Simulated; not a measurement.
Computed results, one entry a study.

Lattice dynamics of TmCd (Pm-3m). The structure is cubic, space group Pm-3m (No. 221). The conventional cell has a = 3.700 Å, b = 3.700 Å, c = 3.700 Å, α = 90.00°, β = 90.00°, γ = 90.00°. Nearest to Tm lie 8 Cd at 3.20 Å. Nearest to Cd lie 8 Tm at 3.20 Å. Farther neighbours are not listed. The calculation used DFT PBEsol, scalar-relativistic, plane waves, PAW, with cutoff 420 eV, 12×12×12 k-mesh, 2×2×2 q-mesh, Gaussian occupations, smearing width 0.15 eV, collinear spin, starting moments 1.44 -1.44 0 0 μB in one of its runs. The space group (within 0.01 Å) is Pm-3m, the volume per atom is 25.3 Å³ and the electronic character is no gap on this mesh. The zero-point energy per atom is 14.9 meV. The heat capacity at 300 K is 24.6 J/(mol atoms K) and the vibrational entropy at 300 K is 50.3 J/(mol atoms K). The Debye temperature (second moment) is 155 K, the imaginary modes on the 2×2×2 q mesh are none and the net magnetic moment of the cell as run is 3.8e-7 μB. It took 2 runs, 40 min in all on 8 threads of Intel Xeon Platinum 8488C (Sapphire Rapids), shared host (the runs of this entry). The structure is a minimum as far as tested: no mode is imaginary at the 3 irreducible wavevectors of the 2×2×2 mesh, and the softest away from the acoustic zeros lies at 33 cm⁻¹. The optical modes at Γ span 78 to 111 cm⁻¹. In doubt: a part-filled 4f shell, where there is one, can sit in one of many states, so energies may not be the lowest and differences between runs may mislead; derivatives with an open 4f shell can jump between states, which bears on forces and vibrations. The run is spin-polarised, with a total moment of 0.00 μB a cell (absolute 2.64). The program's warnings: given moment on shells and phonon interpolation lacks quadrupole term. A run ended with fewer symmetry operations than the lattice has, so its levels carry no labels here and degenerate ones can be split. The magnetic order is imposed (antiferromagnetic, q = (0.5, 0.5, 0.5), in the reciprocal basis of the primitive cell) and the runs use its cell of 4 atoms, a multiple of the chemical cell, so that Γ here also holds zone-boundary modes of the chemical cell; it can lower the symmetry of the database entry. The magnetic state is the one that the run reached from its starting moments; a lower one was not ruled out. With no gap, or one that is small against the smearing, the frequencies hang on the k mesh and the smearing, most of all near Kohn anomalies. The 4f shell is treated without a U, so valence and screening may be off. Spin-orbit coupling is left out, which can matter for the heavy elements here. These are harmonic frequencies at zero temperature: anharmonic shifts, linewidths and thermal expansion are left out.

[Hosts, paths, dates, database ids (printed as entryN), source tags and the programs' standing remarks are cut or masked in the printed files.]
